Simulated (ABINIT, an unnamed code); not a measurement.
## TlCl (Pm-3m): zone-centre phonons

Which modes does TlCl (Pm-3m) have at the zone centre?

Method: DFT LDA, scalar-relativistic, plane waves, PseudoDojo norm-conserving pseudopotentials, in ABINIT 10.8.3.

The database entry behind the starting cell differs from later determinations by our own check (0.1 to 0.3 % short, probably kX units), so it need not match the best structure at ambient conditions.

### Step 1. Starting point

It takes space group Pm-3m (No. 221, cubic). Conventional cell: a = 3.693 Å, b = 3.693 Å, c = 3.693 Å, α = 90.00°, β = 90.00°, γ = 90.00°. Nearest to Tl lie 8 Cl at 3.20 Å. Cl has 8 Tl at 3.20 Å nearest. Farther neighbours and most contacts between anions are not listed.

Coordinates:

```cif
data_structure
_symmetry_space_group_name_H-M 'P 1'
_symmetry_Int_Tables_number 1
_cell_length_a 3.6935
_cell_length_b 3.6935
_cell_length_c 3.6935
_cell_angle_alpha 90.000
_cell_angle_beta 90.000
_cell_angle_gamma 90.000
_cell_volume 50.39
loop_
_atom_site_label
_atom_site_type_symbol
_atom_site_fract_x
_atom_site_fract_y
_atom_site_fract_z
_atom_site_occupancy
Tl1 Tl 0.00000 0.00000 0.00000 1
Cl2 Cl 0.50000 0.50000 0.50000 1
```

### Step 2. Relaxation

The harmonic expansion needs vanishing forces, and a free crystal bears no stress, so cell and atoms are brought to rest. Stress is more sensitive to the basis than forces are: the last 3 Ha under the cutoff are smoothed with ecutsm, and the cutoff is raised above that of the later runs.

The starting cell comes from a relaxation made beforehand in the unnamed code (LDA, PseudoDojo NC).

The input, relax.abi:

```
# relaxation
ionmov 2
optcell 2
dilatmx 1.08
ntime 40
tolmxf 1.0d-05
tolvrs 1.0d-14
prtwf 0
prtden 0
chksymtnons 0

# basis, mesh and filling
ecut 34.0
ecutsm 3.0
ngkpt 8 8 8
nshiftk 1
shiftk 0.0 0.0 0.0
istwfk *1
occopt 1
nband 10
nstep 100
diemac 9.0
prtebands 0
prtgsr 0
useylm 1

# cell and atoms
acell 3*1.0 Angstrom
rprim 
    3.693493737 0.0 0.0
    0.0 3.693493737 0.0
    0.0 0.0 3.693493737
ntypat 2
znucl 81 17
natom 2
typat 1 2
xred 
    0.0 0.0 0.0
    0.5 0.5 0.5
pp_dirpath "./pseudo"
pseudos "Tl.upf, Cl.upf"
```

On the command line:

```
OMP_NUM_THREADS=1 mpirun -n 2 abinit relax.abi > relax.log
```

Numbers of over 12 decimals in the logs are rounded to 6 here.

relax.abo, the main output file:

```text
[banners, grids, parts of the stress and lines that vanish by symmetry left out]
- input  file    -> relax.abi
- output file    -> relax.abo
- root for input  files -> relaxi
[...]
Symmetries : space group Pm -3 m (#221); Bravais cP (primitive cubic)
[...]
mpw =        4076          nfft =       64000          nkpt =          35
[...]
== DATASET  1 ==================================================================
[...]
cutoff_energies: {ecut:  34.0, pawecutdg:  -1.0, }
[...]
ETOT  1  -75.762286398295    -7.576E+01 4.513E-01 1.432E+03
 ETOT  2  -76.867049838578    -1.105E+00 1.572E-01 1.781E+03
 ETOT  3  -77.113082597805    -2.460E-01 2.106E-02 1.876E+02
 ETOT  4  -77.123678648497    -1.060E-02 1.071E-03 1.270E+02
 ETOT  5  -77.139110848437    -1.543E-02 2.316E-04 1.652E+01
[...]
At SCF step   16       vres2   =  2.84E-16 < tolvrs=  1.00E-14 =>converged.
[...]
sigma(1 1)=  7.37404084E-07  sigma(3 2)=  0.00000000E+00
  sigma(2 2)=  7.37404084E-07  sigma(3 1)=  0.00000000E+00
  sigma(3 3)=  7.37404084E-07  sigma(2 1)=  0.00000000E+00
[...]
convergence: {deltae:  1.918E-12, res2:  2.845E-16, residm:  1.657E-16, diffor: null, }
etotal    :  -7.71414143E+01
[...]
ETOT  1  -77.141414316835    -7.714E+01 7.505E-09 1.775E-04
[...]
At SCF step    8       vres2   =  7.62E-15 < tolvrs=  1.00E-14 =>converged.
[...]
sigma(1 1)=  6.52497958E-07  sigma(3 2)=  0.00000000E+00
  sigma(2 2)=  6.52497958E-07  sigma(3 1)=  0.00000000E+00
  sigma(3 3)=  6.52497958E-07  sigma(2 1)=  0.00000000E+00
[...]
convergence: {deltae:  2.984E-13, res2:  7.622E-15, residm:  2.442E-18, diffor: null, }
etotal    :  -7.71414143E+01
[...]
ETOT  1  -77.141413172398    -7.714E+01 1.499E-08 1.047E-02
[...]
ETOT  8  -77.141414394301     1.705E-13 1.484E-16 4.475E-13
 ETOT  9  -77.141414394301     4.974E-13 4.459E-18 3.817E-15
 At SCF step    9       vres2   =  3.82E-15 < tolvrs=  1.00E-14 =>converged.
[...]
sigma(1 1)= -6.74400856E-10  sigma(3 2)=  0.00000000E+00
  sigma(2 2)= -6.74400865E-10  sigma(3 1)=  0.00000000E+00
  sigma(3 3)= -6.74400865E-10  sigma(2 1)=  0.00000000E+00
[...]
convergence: {deltae:  4.974E-13, res2:  3.817E-15, residm:  4.459E-18, diffor: null, }
etotal    :  -7.71414144E+01
[...]
At Broyd/MD step   3, gradients are converged :
[...]
sigma(1 1)= -6.74400856E-10  sigma(3 2)=  0.00000000E+00
  sigma(2 2)= -6.74400865E-10  sigma(3 1)=  0.00000000E+00
  sigma(3 3)= -6.74400865E-10  sigma(2 1)=  0.00000000E+00
[...]
- sigma(1 1)= -1.98415582E-05  sigma(3 2)=  0.00000000E+00
- sigma(2 2)= -1.98415585E-05  sigma(3 1)=  0.00000000E+00
- sigma(3 3)= -1.98415585E-05  sigma(2 1)=  0.00000000E+00
[...]
fcart     -0.0000000000E+00 -0.0000000000E+00 -0.0000000000E+00
           strten     -6.7440085634E-10 -6.7440086501E-10 -6.7440086501E-10
================================================================================

[key lines of the parts left out:]
pressure_GPa:   1.9842E-05
Total energy (etotal) [Ha]= -7.71414143943007E+01
```

It took 2.1 min on 2 MPI ranks of Arm Neoverse N1, shared host; 4.2 min of CPU time.

Little changed from the start: no atom moved by 0.005 Å and no cell edge by 0.1 %.

Read from the output:

| Item | Value |
| --- | --- |
| volume per atom | 25.18 Å³ |
| pressure | 1.98e-5 GPa |

### Step 3. Ground state

First-order wavefunctions inherit every error of the ground state, hence the very tight tolvrs. The mesh is shifted off Γ, since shifted meshes converge sums over the zone faster.

The input, gs.abi:

```
# ground state
tolvrs 1.0d-16
prtden 1
prtwf 1

# basis, mesh and filling
ecut 27.0
ngkpt 8 8 8
nshiftk 1
shiftk 0.5 0.5 0.5
istwfk *1
occopt 1
nband 10
nstep 100
diemac 9.0
prtebands 0
prtgsr 0
useylm 1

# cell and atoms
acell 3*1.0 Angstrom
rprim 
    3.692784473 0.0 0.0
    0.0 3.692784473 0.0
    0.0 0.0 3.692784473
ntypat 2
znucl 81 17
natom 2
typat 1 2
xred 
    0.0 0.0 0.0
    0.5 0.5 0.5
pp_dirpath "./pseudo"
pseudos "Tl.upf, Cl.upf"
```

On the command line:

```
OMP_NUM_THREADS=1 mpirun -n 2 abinit gs.abi > gs.log
```

gs.abo, the main output file:

```text
[banners, grids, parts of the stress and lines that vanish by symmetry left out]
- input  file    -> gs.abi
- output file    -> gs.abo
- root for input  files -> gsi
[...]
Symmetries : space group Pm -3 m (#221); Bravais cP (primitive cubic)
[...]
mpw =        2302          nfft =       46656          nkpt =          20
[...]
== DATASET  1 ==================================================================
[...]
cutoff_energies: {ecut:  27.0, pawecutdg:  -1.0, }
[...]
ETOT  1  -75.900529378995    -7.590E+01 4.958E-01 9.177E+02
 ETOT  2  -76.884587652896    -9.841E-01 1.627E-01 1.141E+03
 ETOT  3  -77.117993455508    -2.334E-01 7.267E-03 1.097E+02
 ETOT  4  -77.125959282686    -7.966E-03 1.910E-04 7.846E+01
 ETOT  5  -77.139389822894    -1.343E-02 1.649E-04 9.604E+00
[...]
ETOT 16  -77.141239329702    -2.572E-12 9.551E-19 7.251E-16
 ETOT 17  -77.141239329700     1.251E-12 7.323E-21 1.376E-18
 At SCF step   17       vres2   =  1.38E-18 < tolvrs=  1.00E-16 =>converged.
[...]
sigma(1 1)=  5.85793432E-06  sigma(3 2)=  0.00000000E+00
  sigma(2 2)=  5.85793432E-06  sigma(3 1)=  0.00000000E+00
  sigma(3 3)=  5.85793432E-06  sigma(2 1)=  0.00000000E+00
[...]
convergence: {deltae:  1.251E-12, res2:  1.376E-18, residm:  7.323E-21, diffor: null, }
etotal    :  -7.71412393E+01
[...]
sigma(1 1)=  5.85793432E-06  sigma(3 2)=  0.00000000E+00
  sigma(2 2)=  5.85793432E-06  sigma(3 1)=  0.00000000E+00
  sigma(3 3)=  5.85793432E-06  sigma(2 1)=  0.00000000E+00
[...]
- sigma(1 1)=  1.72346378E-01  sigma(3 2)=  0.00000000E+00
- sigma(2 2)=  1.72346378E-01  sigma(3 1)=  0.00000000E+00
- sigma(3 3)=  1.72346378E-01  sigma(2 1)=  0.00000000E+00
[...]
fcart     -0.0000000000E+00 -0.0000000000E+00 -0.0000000000E+00
           strten      5.8579343179E-06  5.8579343180E-06  5.8579343180E-06
================================================================================

[key lines of the parts left out:]
pressure_GPa:  -1.7235E-01
```

It took 25 s on 2 MPI ranks; 50 s of CPU time.

This step gave:

| Item | Value |
| --- | --- |
| pressure | -0.1723 GPa |

The cell stands at -0.17 GPa: the relaxation ran with a smoothed and higher cutoff and on another k mesh.

### Step 4. The gap at rest

Empty bands on the ground state's density check that the gap assumed so far is there in this cell.

The input, gap.abi:

```
# empty bands on the ground state's density
iscf -2
getden_filepath "gso_DEN"
tolwfr 1.0d-12
nbdbuf 2
prtwf 0

# basis, mesh and filling
ecut 27.0
ngkpt 8 8 8
nshiftk 1
shiftk 0.0 0.0 0.0
istwfk *1
occopt 1
nband 14
nstep 100
diemac 9.0
prtebands 0
prtgsr 0
useylm 1

# cell and atoms
acell 3*1.0 Angstrom
rprim 
    3.692784473 0.0 0.0
    0.0 3.692784473 0.0
    0.0 0.0 3.692784473
ntypat 2
znucl 81 17
natom 2
typat 1 2
xred 
    0.0 0.0 0.0
    0.5 0.5 0.5
pp_dirpath "./pseudo"
pseudos "Tl.upf, Cl.upf"
```

On the command line:

```
OMP_NUM_THREADS=1 mpirun -n 2 abinit gap.abi > gap.log
```

gap.abo, the main output file:

```text
[banners, grids, parts of the stress and lines that vanish by symmetry left out]
- input  file    -> gap.abi
- output file    -> gap.abo
- root for input  files -> gapi
[...]
Symmetries : space group Pm -3 m (#221); Bravais cP (primitive cubic)
[...]
mpw =        2301          nfft =       46656          nkpt =          35
[...]
== DATASET  1 ==================================================================
[...]
cutoff_energies: {ecut:  27.0, pawecutdg:  -1.0, }
[...]
-outvars: echo values of variables after computation
            acell      1.8897261259E+00  1.8897261259E+00  1.8897261259E+00 Bohr
================================================================================
```

The job ended after 24 s (2 MPI ranks; 48 s of CPU time).

Read from the output:

* gap on the k-mesh: 1.572 eV

In this cell the gap on the mesh is 1.6 eV, direct, so fixed occupations hold.

### Step 5. Zone-centre response

The derivative of the wavefunctions by k comes first, since the response to a field is built on it; then the field and the displacements that symmetry doesn't supply are solved at q = 0.

It reads the wavefunctions written in step 3.

The input, dfpt_gamma.abi:

```
ndtset 2

# common to the responses
getwfk_filepath "gso_WFK"
kptopt 2
nqpt 1
qpt 0.0 0.0 0.0
asr 0
chneut 0

# d/dk
rfelfd1 2
rfdir1 1 1 1
iscf1 -3
tolwfr1 1.0d-20

# displacements, field
rfphon2 1
rfatpol2 1 2
rfdir2 1 1 1
rfelfd2 3
getddk2 1
tolvrs2 1.0d-10
prtwf2 0

# basis, mesh and filling
ecut 27.0
ngkpt 8 8 8
nshiftk 1
shiftk 0.5 0.5 0.5
istwfk *1
occopt 1
nband 10
nstep 100
diemac 9.0
prtebands 0
prtgsr 0
useylm 1

# cell and atoms
acell 3*1.0 Angstrom
rprim 
    3.692784473 0.0 0.0
    0.0 3.692784473 0.0
    0.0 0.0 3.692784473
ntypat 2
znucl 81 17
natom 2
typat 1 2
xred 
    0.0 0.0 0.0
    0.5 0.5 0.5
pp_dirpath "./pseudo"
pseudos "Tl.upf, Cl.upf"
```

On the command line:

```
OMP_NUM_THREADS=1 mpirun -n 2 abinit dfpt_gamma.abi > dfpt_gamma.log
```

dfpt_gamma.abo, the main output file:

```text
[banners, grids, parts of the stress and lines that vanish by symmetry left out]
- input  file    -> dfpt_gamma.abi
- output file    -> dfpt_gamma.abo
- root for input  files -> dfpt_gammai
[...]
DATASET    1 : space group Pm -3 m (#221); Bravais cP (primitive cubic)
[...]
nfft =       46656          nkpt =         256
[...]
DATASET    2 : space group Pm -3 m (#221); Bravais cP (primitive cubic)
[...]
nfft =       46656          nkpt =         256
[...]
== DATASET  1 ==================================================================
[...]
cutoff_energies: {ecut:  27.0, pawecutdg:  -1.0, }
[...]
- 17.00000   7.00000  180309                  znucl, zion, pspdat
[...]
Perturbation : derivative vs k along direction   1
[...]
-ETOT  1  -28.881868725455     -2.888E+01 1.804E-01 0.000E+00
 ETOT  2  -28.954998847441     -7.313E-02 6.331E-03 0.000E+00
 ETOT  3  -28.955812522266     -8.137E-04 1.182E-04 0.000E+00
 ETOT  4  -28.955828757464     -1.624E-05 4.191E-06 0.000E+00
 ETOT  5  -28.955829226891     -4.694E-07 1.842E-07 0.000E+00
[...]
At SCF step   16   max residual=  9.99E-21 < tolwfr=  1.00E-20 =>converged.
[...]
Perturbation : derivative vs k along direction   2
[...]
-ETOT  1  -28.881552008133     -2.888E+01 1.804E-01 0.000E+00
[...]
At SCF step   16   max residual=  9.95E-21 < tolwfr=  1.00E-20 =>converged.
[...]
Perturbation : derivative vs k along direction   3
[...]
-ETOT  1  -28.881868701047     -2.888E+01 1.804E-01 0.000E+00
[...]
At SCF step   16   max residual=  9.98E-21 < tolwfr=  1.00E-20 =>converged.
[...]
1        1       1.2244291706    0.0000000000
     1        2       0.0000000000    0.0000000000
     1        3       0.0000000000    0.0000000000
     2        1       0.0000000000    0.0000000000
     2        2       1.2244291706    0.0000000000
     2        3       0.0000000000    0.0000000000
     3        1       0.0000000000    0.0000000000
     3        2       0.0000000000    0.0000000000
     3        3       1.2244291706   -0.0000000000
[...]
== DATASET  2 ==================================================================
[...]
cutoff_energies: {ecut:  27.0, pawecutdg:  -1.0, }
[...]
Perturbation : displacement of atom   1   along direction   1
[...]
-ETOT  1   3.546836     -7.580E+03 1.421E+01 3.148E+01
[...]
At SCF step   10       vres2   =  7.25E-11 < tolvrs=  1.00E-10 =>converged.
[...]
Perturbation : displacement of atom   2   along direction   1
[...]
-ETOT  1   1.681505     -5.873E+02 2.337E+00 4.357E+01
[...]
At SCF step   13       vres2   =  1.20E-11 < tolvrs=  1.00E-10 =>converged.
[...]
Perturbation : homogeneous electric field along direction   1
[...]
-ETOT  1  -88.494881628104     -8.849E+01 1.200E+01 3.891E+04
[...]
ETOT 10  -115.78582120432     -4.198E-11 3.533E-11 2.708E-10
 ETOT 11  -115.78582120433     -3.396E-12 2.234E-12 1.673E-11
 At SCF step   11       vres2   =  1.67E-11 < tolvrs=  1.00E-10 =>converged.
[...]
Dielectric tensor, in cartesian coordinates,
[...]
1    4   1    4         6.2814439974        -0.0000000000
   1    4   2    4        -0.0000000000        -0.0000000000
   1    4   3    4        -0.0000000000        -0.0000000000
   2    4   1    4        -0.0000000000        -0.0000000000
   2    4   2    4         6.2814439974        -0.0000000000
   2    4   3    4        -0.0000000000        -0.0000000000
   3    4   1    4        -0.0000000000        -0.0000000000
   3    4   2    4        -0.0000000000        -0.0000000000
   3    4   3    4         6.2814439974        -0.0000000000
  Effective charges, in cartesian coordinates,
[...]
1    1   1    4         2.1660800523         0.0000000000
   2    1   1    4         0.0000000000         0.0000000000
   3    1   1    4         0.0000000000         0.0000000000
   1    2   1    4        -2.1634834281         0.0000000000
   2    2   1    4         0.0000000000         0.0000000000
[...]
Effective charges, in cartesian coordinates,
[...]
2    4   1    2         0.0000000000         0.0000000000
   3    4   1    2         0.0000000000         0.0000000000
   1    4   2    2         0.0000000000         0.0000000000
   2    4   2    2        -2.1634835354         0.0000000000
   3    4   2    2         0.0000000000         0.0000000000
   1    4   3    2         0.0000000000         0.0000000000
   2    4   3    2         0.0000000000         0.0000000000
   3    4   3    2        -2.1634835354         0.0000000000
  Phonon wavevector (reduced coordinates) :  0.00000  0.00000  0.00000
 Phonon energies in Hartree :
[...]
Phonon frequencies in cm-1    :
-  3.943970E-01  3.943972E-01  3.943975E-01  6.552003E+01  6.552003E+01
-  6.552003E+01
  Phonon at Gamma, with non-analyticity in the
[...]
Phonon energies in Hartree :
[...]
Phonon frequencies in cm-1    :
-  3.943970E-01  3.943972E-01  3.955231E-01  6.552003E+01  6.552003E+01
-  1.685289E+02
  Phonon at Gamma, with non-analyticity in the
[...]
Phonon energies in Hartree :
[...]
Phonon frequencies in cm-1    :
-  3.943970E-01  3.943975E-01  3.955227E-01  6.552003E+01  6.552003E+01
-  1.685289E+02
  Phonon at Gamma, with non-analyticity in the
[...]
Phonon energies in Hartree :
[...]
Phonon frequencies in cm-1    :
-  3.943972E-01  3.943975E-01  3.955226E-01  6.552003E+01  6.552003E+01
-  1.685289E+02
[...]
fcart2     0.0000000000E+00  0.0000000000E+00  0.0000000000E+00
           strten2     0.0000000000E+00  0.0000000000E+00  0.0000000000E+00
================================================================================
```

Elapsed: 15 min, on 2 MPI ranks.

This step gave:

```yaml
miss_of_the_charge_sum_rule: 0.002597 e
largest_acoustic_frequency_at_the_zone_centre_before_the_sum_rule: 0.39 cm⁻¹
highest_optical_zone_centre_mode_no_lo_to_term: 65.52 cm⁻¹
lowest_optical_zone_centre_mode: 65.52 cm⁻¹
mean_high_frequency_dielectric_constant: 6.281
largest_born_charge_in_size_third_of_the_trace: 2.166 e
```

Born charge (rows field, columns displacement), before the sum rule (e), principal values of the symmetric part by kind of site:

| atom | atoms with these values | low | middle | high | mean |
| --- | --- | --- | --- | --- | --- |
| Tl1 | 1 | 2.17 | 2.17 | 2.17 | 2.17 |
| Cl2 | 1 | -2.16 | -2.16 | -2.16 | -2.16 |

In full for Tl1:

```
2.17 0.00 0.00
0.00 2.17 0.00
0.00 0.00 2.17
```

High-frequency dielectric tensor:

```
6.28 0.00 0.00
0.00 6.28 0.00
0.00 0.00 6.28
```

The acoustic modes at Γ come out as far as 0.4 cm⁻¹ from zero, where they should vanish, a small numerical error; the Born charges miss their sum rule by 0.0026 e, which is good.

[end of part 1 of 2]

[Host names and launcher messages were left out of these logs when they were recorded.]

[Logs are printed without paths, hosts, clocks, repeated set-up lines and the standing remarks that a program may print on its own settings, such as how far it seeks lower states.]

[Hosts, paths, dates, database ids (printed as entryN), source tags and the programs' standing remarks are cut or masked in the printed files.]
